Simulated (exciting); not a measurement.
# Core excitons at the Br K edge of TlBr

How far do the exchange and direct terms reshape the Br K edge of TlBr?

Main program and level: exciting sodium; X-ray absorption, core-level Bethe-Salpeter equation, exchange and statically screened direct term, Tamm-Dancoff, all-electron LAPW+lo LDA.

### 1. The structure

The structure is cubic, space group Fm-3m (No. 225). The conventional cell has a = 6.684 Å, b = 6.684 Å, c = 6.684 Å, α = 90.00°, β = 90.00°, γ = 90.00°. Tl has 6 Br at 3.34 Å nearest. Nearest to Br lie 6 Tl at 3.34 Å. Farther neighbours and most contacts between anions are not listed.

Coordinates:

```cif
data_structure
_symmetry_space_group_name_H-M 'P 1'
_symmetry_Int_Tables_number 1
_cell_length_a 4.7264
_cell_length_b 4.7264
_cell_length_c 4.7264
_cell_angle_alpha 60.000
_cell_angle_beta 60.000
_cell_angle_gamma 60.000
_cell_volume 74.66
loop_
_atom_site_label
_atom_site_type_symbol
_atom_site_fract_x
_atom_site_fract_y
_atom_site_fract_z
_atom_site_occupancy
Tl1 Tl 0.00000 0.00000 0.00000 1
Br2 Br 0.50000 0.50000 0.50000 1
```

Differences between curves are given as r.m.s. difference over r.m.s. height.

### 2. The self-consistent potential

The species files are the program's own, with muffin-tin radii set in the input.

File input.xml:

```
<input>
  <title>TlBr</title>
  <structure speciespath="." autormt="false" epslat="1.0e-5">
    <crystal>
      <basevect>0.0000000000 6.3155436289 6.3155436289</basevect>
      <basevect>6.3155436289 0.0000000000 6.3155436289</basevect>
      <basevect>6.3155436289 6.3155436289 0.0000000000</basevect>
    </crystal>
    <species speciesfile="Tl.xml" rmt="2.300">
      <atom coord="0.0000000000 0.0000000000 0.0000000000"/>
    </species>
    <species speciesfile="Br.xml" rmt="2.300">
      <atom coord="0.5000000000 0.5000000000 0.5000000000"/>
    </species>
  </structure>
  <groundstate do="fromscratch" xctype="LDA_PW" ngridk="4 4 4" rgkmax="7" gmaxvr="14" nempty="8" swidth="0.001" maxscl="100" epsengy="1e-5"/>
</input>
```

Command:

```sh
$ OMP_NUM_THREADS=1 mpirun -n 4 exciting
```

The program printed:

```text
EXCITING SODIUM started
********************************************************************************
* Ground-state run starting from atomic densities                              *
********************************************************************************
+ Starting initialization                                                      +
 Lattice vectors (cartesian) :
      0.0000000000      6.3155436289      6.3155436289
      6.3155436289      0.0000000000      6.3155436289
      6.3155436289      6.3155436289      0.0000000000
 Reciprocal lattice vectors (cartesian) :
     -0.4974381998      0.4974381998      0.4974381998
      0.4974381998     -0.4974381998      0.4974381998
      0.4974381998      0.4974381998     -0.4974381998
 Unit cell volume                           :     503.8046999434
 Brillouin zone volume                      :       0.4923539091
 Species :    1 (Tl)
     parameters loaded from                 :    Tl.xml
     name                                   :    thallium
     nuclear charge                         :     -81.00000000
     electronic charge                      :      81.00000000
     atomic mass                            :  372567.96410000
     muffin-tin radius                      :       2.30000000
     # of radial points in muffin-tin       :     600
     atomic positions (lattice) :
       1 :   0.00000000  0.00000000  0.00000000
 Species :    2 (Br)
     parameters loaded from                 :    Br.xml
     name                                   :    bromine
     nuclear charge                         :     -35.00000000
     electronic charge                      :      35.00000000
     atomic mass                            :  145656.08150000
     muffin-tin radius                      :       2.30000000
     # of radial points in muffin-tin       :     350
     atomic positions (lattice) :
       1 :   0.50000000  0.50000000  0.50000000
 Total number of atoms per unit cell        :       2
 Spin treatment                             :    spin-unpolarised
 Number of Bravais lattice symmetries       :      48
 Number of crystal symmetries               :      48
 k-point grid                               :       4    4    4
 Total number of k-points                   :       8
 k-point set is reduced with crystal symmetries
 R^MT_min * |G+k|_max (rgkmax)              :       7.00000000
 Species with R^MT_min                      :       1 (Tl)
 Maximum |G+k| for APW functions            :       3.04347826
 Maximum |G| for potential and density      :      14.00000000
 G-vector grid sizes                        :      40    40    40
 Total number of G-vectors                  :   23409
 Maximum angular momentum used for
     APW functions                          :       8
     computing H and O matrix elements      :       8
     potential and density                  :       8
     inner part of muffin-tin               :       2
 Total nuclear charge                       :    -116.00000000
 Total electronic charge                    :     116.00000000
 Total core charge                          :      80.00000000
 Total valence charge                       :      36.00000000
 Number of empty states                     :       8
 Total number of valence states             :      27
 Maximum Hamiltonian size                   :     291
 Maximum number of plane-waves              :     259
 Total number of local-orbitals             :      32
 Exchange-correlation type                  :       3
     Perdew-Wang, Phys. Rev. B 45, 13244 (1992)
 Smearing scheme                            :    Gaussian
 Smearing width                             :       0.00100000
 Using multisecant Broyden potential mixing
+ Ending initialization                                                        +
********************************************************************************
* Groundstate module started                                                   *
********************************************************************************
 Output level for this task is set to normal
+ Self-consistent loop started                                                 +
 Density and potential initialised from atomic data
+ SCF iteration number :    1                                                  +
 Total energy                               :    -22873.82808439
 _______________________________________________________________
 Fermi energy                               :         0.08607329
 Kinetic energy                             :     26168.58960028
 Coulomb energy                             :    -48582.65313464
 Exchange energy                            :      -448.08173149
 Correlation energy                         :       -11.68281854
 DOS at Fermi energy (states/Ha/cell)       :         0.00000000
 Electron charges :
     core                                   :        80.00000000
     core leakage                           :         0.00077477
     valence                                :        36.00000000
     interstitial                           :         4.38289023
     charge in muffin-tin spheres :
                  atom     1    Tl          :        78.22643780
                  atom     2    Br          :        33.39067196
     total charge in muffin-tins            :       111.61710977
     total charge                           :       116.00000000
 Estimated fundamental gap                  :         0.08795272
        valence-band maximum at    3      0.5000  0.0000  0.0000
     conduction-band minimum at    3      0.5000  0.0000  0.0000
[... further iterations ...]
| Convergence targets achieved. Performing final SCF iteration                 +
 Total energy                               :    -22880.96242616
 _______________________________________________________________
 Fermi energy                               :         0.07844345
 Kinetic energy                             :     26163.31232715
 Coulomb energy                             :    -48584.50599749
 Exchange energy                            :      -448.08800740
 Correlation energy                         :       -11.68074842
 DOS at Fermi energy (states/Ha/cell)       :         0.00000000
 Electron charges :
     core                                   :        80.00000000
     core leakage                           :         0.00076337
     valence                                :        36.00000000
     interstitial                           :         4.51712930
     charge in muffin-tin spheres :
                  atom     1    Tl          :        78.31906971
                  atom     2    Br          :        33.16380099
     total charge in muffin-tins            :       111.48287070
     total charge                           :       116.00000000
 Estimated fundamental gap                  :         0.07209532
        valence-band maximum at    3      0.5000  0.0000  0.0000
     conduction-band minimum at    3      0.5000  0.0000  0.0000
+ Self-consistent loop stopped                                                 +
 STATE.OUT is written
********************************************************************************
* Groundstate module stopped                                                   *
********************************************************************************
 Total time spent (seconds)                 :        31.18
- CAUTION! Warnings have been written in file WARNING.OUT !                    -
| EXCITING SODIUM stopped                                                      =
```

It took 33 s on 4 MPI ranks of Intel Xeon at 2.70GHz, shared host.

The warnings file holds hints only, no warning.

The mesh shows a gap of 1.96 eV. Core levels (Dirac, from the valence top):

```csv
atom,level,energy (eV)
Br,2s1/2,-1722.6
Br,2p1/2,-1552.0
Br,2p3/2,-1504.6
Br,3s1/2,-229.9
Br,3p1/2,-170.6
Br,3p3/2,-163.8
```

### 3. A richer basis for the empty states

Each species file gets more local orbitals, built from u and its energy derivative at 0.15 Ha and u at 0.9 Ha.

input.xml is that of step 2.

File SPECIES.xml, added lines:

```
<lo l="L">  <!-- L = 0, 1, 2, and 3 from Cs on -->
  <wf matchingOrder="0" trialEnergy="0.1500" searchE="false"/>
  <wf matchingOrder="1" trialEnergy="0.1500" searchE="false"/>
  <wf matchingOrder="0" trialEnergy="0.9000" searchE="false"/>
</lo>
```

Command:

```sh
$ OMP_NUM_THREADS=1 mpirun -n 4 exciting
```

The program printed:

```text
EXCITING SODIUM started
********************************************************************************
* Ground-state run starting from atomic densities                              *
********************************************************************************
+ Starting initialization                                                      +
[... lattice and species ...]
 Spin treatment                             :    spin-unpolarised
 Number of Bravais lattice symmetries       :      48
[...]
+ Self-consistent loop stopped                                                 +
 STATE.OUT is written
********************************************************************************
* Groundstate module stopped                                                   *
********************************************************************************
 Total time spent (seconds)                 :        32.10
- CAUTION! Warnings have been written in file WARNING.OUT !                    -
| EXCITING SODIUM stopped                                                      =
[key lines of the parts left out:]
Total energy                               :    -22880.96270308
Fermi energy                               :         0.07860980
```

Elapsed: 33 s, on 4 MPI ranks.

Against the first ground state the total energy moves by -4 meV an atom and the gap by 0.00 eV.

(Continued in part 2 of 2.)

[Banner, clock and machine lines of the logs are left out without a mark of their own.]

[Logs are printed without paths, hosts, clocks, repeated set-up lines and the standing remarks that a program may print on its own settings, such as how far it seeks lower states.]

[Hosts, paths, dates, database ids (printed as entryN), source tags and the programs' standing remarks are cut or masked in the printed files.]
